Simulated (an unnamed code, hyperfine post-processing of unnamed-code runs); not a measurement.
# A contact shift by hand: 7Li in LiMnPO4

A spin-polarised calculation (DFT, PBEsol+U, plane-wave PAW, default files (PAW set soft_2), collinear spin, scalar-relativistic; the unnamed code) with all Mn moments parallel (S = 2.5 each) puts a spin density ρ↑ − ρ↓ of 0.000992 e/Å³, counted along the moments, at one Li nucleus (3 Mn through links of 109° (3)). Take g = 2, spin-only moments and Θ = 0 K (a pure Curie law); γ/2π of 7Li is 16.5483 MHz/T.

**Task.** Find the contact field, the hyperfine constant and the contact shift at 298 K and 400 K, supposing that the crystal is a paramagnet with these local moments at both.

1. A spin density ρ_s carries a moment density μB ρ_s, and the contact field is B_c = (2μ₀/3) μB ρ_s. For 1 e/Å³ that is 7.769 T, so B_c = 0.007707 T.

2. With H = A S·I summed over the ions, A = γB_c/(2πS) = 16.5483 × 0.007707 / 2.5 = 0.0510 MHz.

3. In a field B0 the paramagnet reaches only a fraction of saturation, M/M_sat = g μB (S + 1) B0 / [3 k_B (T − Θ)]. At 298 K this is 5.2595e-03 per tesla, or 2.47 % at 4.7 T.

4. The shift is that fraction of B_c over B0, so B0 drops out: δ = 0.007707 × 5.2595e-03 × 10⁶ = 41 ppm at 298 K.

5. At 400 K it scales by (298 − Θ)/(400 − Θ) = 0.745, to 30 ppm.

6. The sign says that the spin at the nucleus is parallel to the Mn moments, as where half-filled orbitals delocalise onto the site. Over this level and the 2 others of the session's ladder with the same moment and an open gap (any hybrids aside), the field runs from 6.6e-4 to 0.00978 T. Orbital and pseudocontact parts are not included.

The run (unnamed code, SCF and fields at the nuclei, PBEsol+U, spin-polarised, LiMnPO4, 28 atoms, k-mesh 3×3×3, cutoff 420 eV) took 29 s on 4 threads of Arm Neoverse V1, shared host.

[Hosts, paths, dates, database ids (printed as entryN), source tags and the programs' standing remarks are cut or masked in the printed files.]
